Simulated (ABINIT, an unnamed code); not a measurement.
# Do two plane-wave codes agree on MoS2 (P6_3/mmc)?, part 2 of 3

Wanted: a cross-check of GW on MoS2 (P6_3/mmc) between programs and kinds of potentials.

ABINIT 10.8.3 and the unnamed code; PBE and many-body steps on it, plane waves. Known limits of the many-body steps: not at the basis limit; no spin-orbit coupling; coarse k mesh.

So far. Step 3 (Screening, 6×6×1 mesh, 244 bands, screening to 176.9 eV): Local fields lower ε∞ by 11 %. On a Γ-centred mesh this coarse the value itself is usually too large, while a short band sum pulls it down. Step 4 (ABINIT, norm-conserving, Godby-Needs plasmon pole): The gap on the mesh goes from 0.89 eV to 1.22 eV, a correction of +0.33 eV.

The database entry behind the starting cell differs from later determinations by our own check (about 0.3 % long), so it need not match the best structure at ambient conditions.

**6. ABINIT, norm-conserving, contour deformation**

This step: G0W0 on PBE, plane waves, norm-conserving pseudopotentials.

Contents of run.abi:

```
acell 3*1.0 Angstrom
rprim 
  3.169000000004 -0.000000000001 0.000000000000
  -1.584500000001 2.744434504597 0.000000000000
  0.000000000000 0.000000000000 12.324000000000
ntypat 2
znucl 42 16
natom 6
typat 1 1 2 2 2 2
xred 
  0.333333333333 0.666666666667 0.250000000000
  0.666666666667 0.333333333333 0.750000000000
  0.333333333333 0.666666666667 0.623000000000
  0.666666666667 0.333333333333 0.123000000000
  0.333333333333 0.666666666667 0.877000000000
  0.666666666667 0.333333333333 0.377000000000
pp_dirpath "pseudos"
pseudos "Mo.upf, S.upf"
ecut 36
ngkpt 6 6 1
nshiftk 1
shiftk 0 0 0
kptopt 1
chksymbreak 0
istwfk *1
occopt 1
irdwfk 1
optdriver 4
nband 244
gwcalctyp 2
ecutsigx 36
symsigma 1
nkptgw 3
kptgw 
  0.0000000000 0.0000000000 0.0000000000
  0.1666666667 0.1666666667 0.0000000000
  0.3333333333 0.3333333333 0.0000000000
bdgw 
  25 28
  25 28
  25 28
ecuteps 6.5
irdscr 1
gwmem 01
indata_prefix "in"
outdata_prefix "out"
tmpdata_prefix "tmp"
```

Launch:

```sh
OMP_NUM_THREADS=1 mpirun -n 4 abinit run.abi > log
```

Numbers of over 12 decimals in the logs are rounded to 6 here.

The log of the run:

```text
.Version 10.8.3 of ABINIT. v10.8.2 released Aug 2026.

 Symmetries : space group P6_3/m m c (#194); Bravais hP (primitive hexag.)
[... echo of the input left out ...]
== DATASET  1 ==================================================================
-   mpi_nproc: 4, omp_nthreads: 1 (-1 if OMP is not activated)

--- !DatasetInfo
iteration_state: {dtset: 1, }
dimensions: {natom: 6, nkpt: 7, mband: 244, nsppol: 1, nspinor: 1, nspden: 1, mpw: 7481, }
cutoff_energies: {ecut:  36.0, pawecutdg:  -1.0, }
electrons: {nelect:   5.20000000E+01, charge:   0.00000000E+00, occopt:   1.00000000E+00, tsmear:   1.00000000E-02, }

 SIGMA: Calculation of the GW corrections

 Based on a program developped by R.W. Godby, V. Olevano, G. Onida, and L. Reining.
 Incorporated in ABINIT by V. Olevano, G.-M. Rignanese, and M. Torrent.
.Using double precision arithmetic ; gwpc =  8

[... cell and pseudopotentials left out ...]
--------------------------------------------------------------------------------

 ==== K-mesh for the wavefunctions ====
 Number of points in the irreducible wedge :     7
[... list of points left out ...]
 Together with 24 symmetry operations and time-reversal symmetry
 yields    36 points in the full Brillouin Zone.

 ==== Q-mesh for screening function ====
 Number of points in the irreducible wedge :     7
[... list of points left out ...]
 Together with 24 symmetry operations and time-reversal symmetry
 yields    36 points in the full Brillouin Zone.

 vcoul_init : cutoff-mode = AUXILIARY_FUNCTION
 q-points for optical limit:   1
     1)      0.000010    0.000020    0.000030
 setmesh: FFT mesh size selected  =    32x   32x  128
          total number of points  =       131072

 Number of electrons calculated from density =   52.0000; Expected =   52.0000
[...]
number of plane-waves for wavefunctions          7437
 number of bands                                   244
 number of q-points in IBZ                           7
 number of frequencies                              24
 number of real frequencies                         16
 number of imag frequencies                          8

 matrix elements of self-energy operator (all in [eV])

 Perturbative Calculation

--- !SelfEnergy_ee
iteration_state: {dtset: 1, }
kpoint     : [   0.000,    0.000,    0.000, ]
spin       : 1
KS_gap     :    2.100
QP_gap     :    2.435
Delta_QP_KS:    0.335
data: !SigmaeeData |
     Band     E0 <VxcDFT>   SigX SigC(E0)      Z dSigC/dE  Sig(E)    E-E0       E
       25   7.290 -15.411 -16.658   1.269   0.722  -0.384 -15.395   0.016   7.306
       25   0.000   0.000   0.000   0.002   0.000   0.000   0.002   0.002   0.002
       26   8.434 -16.391 -17.086   0.711   0.732  -0.366 -16.380   0.011   8.446
[...]
--- !SelfEnergy_ee
iteration_state: {dtset: 1, }
kpoint     : [   0.167,    0.167,    0.000, ]
spin       : 1
KS_gap     :    2.343
QP_gap     :    2.608
Delta_QP_KS:    0.265
data: !SigmaeeData |
     Band     E0 <VxcDFT>   SigX SigC(E0)      Z dSigC/dE  Sig(E)    E-E0       E
[...]
--- !SelfEnergy_ee
iteration_state: {dtset: 1, }
kpoint     : [   0.333,    0.333,    0.000, ]
spin       : 1
KS_gap     :    1.654
QP_gap     :    2.063
Delta_QP_KS:    0.409
data: !SigmaeeData |
     Band     E0 <VxcDFT>   SigX SigC(E0)      Z dSigC/dE  Sig(E)    E-E0       E
[...]
28   9.486 -17.609 -13.378  -3.525   0.726  -0.377 -17.096   0.512   9.999
       28   0.000   0.000   0.000  -0.000   0.000   0.000  -0.000  -0.000  -0.000

== END DATASET(S) ==============================================================
================================================================================

 -outvars: echo values of variables after computation  --------
           etotal      0.0000000000E+00
            nband         244
             nkpt           7
          spgroup         194
 [... the other variables as echoed above ...]

 Calculation completed.
```

Numbers from this step:

```yaml
g0w0_gap_on_the_points_computed: 1.206 eV
starting_gap_on_the_mesh: 0.8887 eV
k_of_the_valence_top: 0, 0, 0
k_of_the_conduction_bottom: 0.1667, 0.1667, 0
z_at_the_valence_top: 0.732
z_at_the_conduction_bottom: 0.742
least_direct_g0w0_gap_on_the_computed_points: 2.064 eV
```

Against G0W0 in ABINIT (6×6×1 mesh, 244 bands, screening to 176.9 eV, Godby-Needs plasmon pole), the gap moves by −0.013 eV.

**7. The unnamed code, norm-conserving, Godby-Needs plasmon pole**

This step: unnamed code; G0W0 on PBE, plane waves, norm-conserving pseudopotentials.

Now the one-shot GW correction: screening in the RPA, then the self-energy of the levels asked for.

Contents of input.yaml:

```yaml
crystal:
  lattice:
    - [3.169, 0.0, 0.0]
    - [-1.5845, 2.7444345046, 0.0]
    - [0.0, 0.0, 12.324]
  atoms:
    - { symbol: Mo, position: [0.3333333333, 0.6666666667, 0.25] }
    - { symbol: Mo, position: [0.6666666667, 0.3333333333, 0.75] }
    - { symbol: S, position: [0.3333333333, 0.6666666667, 0.623] }
    - { symbol: S, position: [0.6666666667, 0.3333333333, 0.123] }
    - { symbol: S, position: [0.3333333333, 0.6666666667, 0.877] }
    - { symbol: S, position: [0.6666666667, 0.3333333333, 0.377] }
kpoints:
  mp_grid: { grid: [6, 6, 1] }
hamiltonian:
  xc: pbe
  pseudopotentials: { kind: nc, accuracy: standard }
scf:
  occupations: { method: fixed }
gw:
  n_empty_bands: 218
  ecut_chi: 176.87
  qp_bands: [v2, c2]
  qp_kpoints:
    - [0.0, 0.0, 0.0]
    - [0.1666666666667, 0.1666666666667, 0.0]
    - [0.3333333333333, 0.3333333333333, 0.0]
  screening: { model: godby_needs }
  pair_densities: pseudo
  plasmon_pole_fit_frequency: 25.864
basis:
  ecutwfc: 979.61
```

Launch:

```sh
dft run input.yaml --threads 4 --pin off --max-ram 14745MiB --backend cpu --events-out ev --progress --plain --runs-dir out
```

The log of the run:

```text
Warning: basis.ecutwfc = 979.61 eV is below the records' recommended 1088.45545 eV, and the density's cutoff is lower with it unless basis.ecutrho_ratio is high enough to keep the records' density cutoff: compare with a run at a higher cutoff
Engine: dft, aarch64-unknown-linux-gnu
Pseudopotentials: kind: nc
Pseudopotential: Mo, nc, valence charge 14, recommended cutoff 1088.45545 eV (normal), Mo.nc.paw (PseudoDojo's, or run here from an input of PseudoDojo's; its table is named by hamiltonian.pseudopotentials.accuracy)
Pseudopotential: S, nc, valence charge 6, recommended cutoff 770 eV (normal), S.nc.paw (PseudoDojo's, or run here from an input of PseudoDojo's; its table is named by hamiltonian.pseudopotentials.accuracy)
Functional definition: PBE
  parameter kappa = 0.804
  parameter beta = 0.066725
  exchange = pbe_x(kappa = kappa, mu = beta*pi^2/3)
  correlation = pbe_c(beta = beta)
Crystal: 6 atoms, lattice volume = 107.183 Å³
Basis set: ecut = 979.61 eV, 7437 PW (Γ)
Bands: 32, of which v1, the nominal top of the filled ones, is band 26 counted from 1 (25 counted from 0)
Symmetry: 24 space group operations
Space group: P63/mmc (ITA 194), of the structure as read, at distance tolerance 4.8e-5 Å
k-points: 7 of 36
Non-local potential: Mo, projectors of the file, l = 0: 2, l = 1: 2, l = 2: 2
Non-local potential: S, projectors of the file, l = 0: 2, l = 1: 2, l = 2: 2
Initial density: superposition of atomic densities (chi_scale 0.1, normalization cell, long waves kept (reshape's long-wave potential 0.07 eV rms))
Initial wavefunctions: pseudopotential atomic-orbital guess
Functional: x = pbe(κ = 0.804, μ = 0.219515), c = pbe(β = 0.066725)
SCF iter   1: F=—  HF=-5029.154057 eV  |F-HF|=—  |Δ(HF+E_count)|=         —  Δρ=6.16e-2  dr2=5.03e0  ethr=3.10e-3  ⟨swp⟩=5.7  Hψ=989  notcnv=0  defer=15
preconditioner: auto → Resta (q_TF=auto, 2.418 Å⁻¹)  ε∞=7.9  [insulator: Δε(μ)=0.759 eV  Ē_g=8.165 eV  n_scr=26 (ndim 8)  ℏωp=21.5 eV  f_vac=0.001  ε∞_Penn≈7.9]
SCF iter   2: F=—  HF=-5028.000931 eV  |F-HF|=—  |Δ(HF+E_count)|=    1.15e0  Δρ=2.60e-2  dr2=1.71e0  ethr=3.10e-3  ⟨swp⟩=3.1  Hψ=561  notcnv=0  defer=18
SCF iter   3: F=—  HF=-5027.722514 eV  |F-HF|=—  |Δ(HF+E_count)|=   2.78e-1  Δρ=1.50e-2  dr2=3.38e-1  ethr=3.10e-3  ⟨swp⟩=2.4  Hψ=309  notcnv=0  defer=20
SCF iter   4: F=—  HF=-5027.645356 eV  |F-HF|=—  |Δ(HF+E_count)|=   7.72e-2  Δρ=2.96e-3  dr2=1.71e-2  ethr=6.50e-4  ⟨swp⟩=2.9  Hψ=398  notcnv=0  defer=26
SCF iter   5: F=—  HF=-5027.648028 eV  |F-HF|=—  |Δ(HF+E_count)|=   2.67e-3  Δρ=8.24e-4  dr2=7.39e-4  ethr=3.28e-5  ⟨swp⟩=2.1  Hψ=347  notcnv=0  defer=28
SCF iter   6: F=—  HF=-5027.648806 eV  |F-HF|=—  |Δ(HF+E_count)|=   7.78e-4  Δρ=3.12e-4  dr2=1.20e-4  ethr=1.42e-6  ⟨swp⟩=2.0  Hψ=397  notcnv=0  defer=28
SCF iter   7: F=—  HF=-5027.648861 eV  |F-HF|=—  |Δ(HF+E_count)|=   5.44e-5  Δρ=6.94e-5  dr2=4.31e-6  ethr=2.31e-7  ⟨swp⟩=2.0  Hψ=319  notcnv=0  defer=21
SCF iter   8: F=—  HF=-5027.648870 eV  |F-HF|=—  |Δ(HF+E_count)|=   9.28e-6  Δρ=2.09e-5  dr2=3.96e-7  ethr=8.28e-9  ⟨swp⟩=2.3  Hψ=391  notcnv=0  defer=16
SCF iter   9: F=-5027.648870 eV  HF=-5027.648870 eV  |F-HF|=2.12e-9  |Δ(HF+E_count)|=   3.60e-8  Δρ=3.80e-6  dr2=1.24e-8  ethr=1.92e-10  ⟨swp⟩=11.3  Hψ=1116  notcnv=0
SCF 1 converged in 9 iterations: F = -5027.648870 eV  dr2 = 1.24e-8
NSCF: frozen V_eff on 7 k-points
G₀W₀ screening: q 1/7
[... further progress lines ...]
NSCF: frozen V_eff on 1 k-points
NSCF: frozen V_eff on 1 k-points
[...]
SCF converged after 9 iterations
Free energy (F): -5027.648870 eV
Harris-Foulkes:  -5027.648870 eV  (|F-HF|=2.12e-9)
Internal energy: -5027.648870 eV  (E = F + TS)
E sigma→0 (E₀):  -5027.648870 eV
Fermi energy:    10.994694 eV
--- Per-component energies (eV) ---
  E_band       = -307.555922
  E_kinetic    = 1633.285069
  E_local      = -4596.264352  (includes V_loc(G=0)·N_el)
  E_nonlocal   = 631.975682
  E_hartree    = 1469.220218
  E_xc         = -904.649039
  E_vxc        = -914.998614  (∫ρ·V_xc dr)
  E_ewald      = -3261.216446
  E_smearing   = -0.000000  (= −TS)
  E_closure    = 0.000000  (closes the sum)
  Σ components = -5027.648870   (vs F -5027.648870, Δ=0.00e0)
--- Band table (eV; the first three rows and the last of 7) ---
  k-point 0: bands = [... 22 lower, 8.8660, 9.8131, 9.8498, 10.9947, 13.0950, 13.0950, 13.1233, 13.1233, ... 2 higher]
  k-point 1: bands = [... 22 lower, 8.9394, 9.8093, 9.8311, 10.2236, 12.4853, 12.8485, 12.8594, 13.0529, ... 2 higher]
  k-point 2: bands = [... 22 lower, 8.9534, 9.0407, 9.1982, 9.4541, 12.3874, 12.4852, 12.6410, 13.0978, ... 2 higher]
  k-point 6: bands = [... 22 lower, 8.2982, 8.2982, 10.2294, 10.3913, 12.0453, 12.0453, 12.8380, 13.8299, ... 2 higher]
--- G₀W₀: ω_p = 25.8640 eV, 36 q-points, 218 empty bands' worth ---
  eigenvalues of the whole cell's RPA ε∞ on this k-mesh (on a slab, of 1 + 4πα/V) = 6.8466, 14.9450, 14.9450; static W/v taken at q = 0 is 0.090712
  GN-PPA: 4352578/11874231 pairs with Re ω̃² < 0 across q-mesh
  bands read: the sum over 244 bands ends inside a degenerate multiplet in 2 slots, whose members it reads at an even weight; the widest, k=0: bands 244 to 245 (counted from 1) at 1/2 each
    ik  band        ε_KS         Σx   Σc(E_QP)       V_xc       Z   E_QP_lin       E_QP  E_QP is
     0    25      9.8498   -16.6815     1.2058   -15.4108  0.7744     9.7849     9.7849  root
     0    26     10.9947   -17.1098     0.6957   -16.3910  0.7717    10.9716    10.9716  root
     0    27     13.0950   -11.1926    -4.0909   -15.6810  0.7766    13.4933    13.4925  root
     0    28     13.0950   -11.1926    -4.0909   -15.6810  0.7766    13.4933    13.4925  root
     4    25      9.5112   -17.5089     1.4473   -16.0230  0.7710     9.4726     9.4726  root
     4    26      9.5392   -17.5761     1.4126   -16.1541  0.7706     9.5298     9.5298  root
     4    27     11.8830   -11.0485    -3.7199   -15.1230  0.7809    12.2381    12.2375  root
     4    28     12.6218   -11.8729    -4.0923   -16.4372  0.7739    13.0950    13.0938  root
     6    25     10.2294   -16.8173     0.6854   -16.1631  0.7748    10.2606    10.2606  root
     6    26     10.3913   -17.1160     0.6518   -16.5172  0.7736    10.4442    10.4442  root
     6    27     12.0453   -13.3789    -3.6545   -17.6091  0.7726    12.6225    12.6212  root
     6    28     12.0453   -13.3789    -3.6545   -17.6091  0.7726    12.6225    12.6212  root
```

Wall time 52 s (4 threads); peak memory 1.6 GiB; 3.4 min of CPU time.

Reading the cycles: dr2 is the Hartree energy of the density residual (eV), the measure of convergence; HF is the Harris–Foulkes estimate of the energy, which meets the free energy F at convergence.

This step gave:

- G0W0 gap on the points computed: 1.266 eV
- starting gap on the mesh: 0.8883 eV
- Z at the valence top: 0.7717
- Z at the conduction bottom: 0.7809
- k of the valence top: 0, 0, 0
- k of the conduction bottom: 0.1667, 0.1667, 0
- gap by the linearised equation: 1.266 eV

Against G0W0 in ABINIT (6×6×1 mesh, 244 bands, screening to 176.9 eV, Godby-Needs plasmon pole), the gap moves by +0.047 eV.

(Continued in part 3 of 3.)

[Paths, hosts, dates, memory and timing lines, banners, echoed tables and standing remarks are left out of the program output.]

[Logs are printed without paths, hosts, clocks, repeated set-up lines and the standing remarks that a program may print on its own settings, such as how far it seeks lower states.]

[Runs of the session that timed out or met a known fault of the program may be left out.]

[Hosts, paths, dates, database ids (printed as entryN), source tags and the programs' standing remarks are cut or masked in the printed files.]

[G0W0 gaps are taken among the corrected bands and points alone; a level outside them can change the order at an edge.]

[Where the unnamed code stands beside ABINIT at settings called matched, ABINIT's density can come from a denser mesh and the files from another edition; pairs whose starting gaps differed by over 0.03 eV were left out, so agreement reads better than it is.]
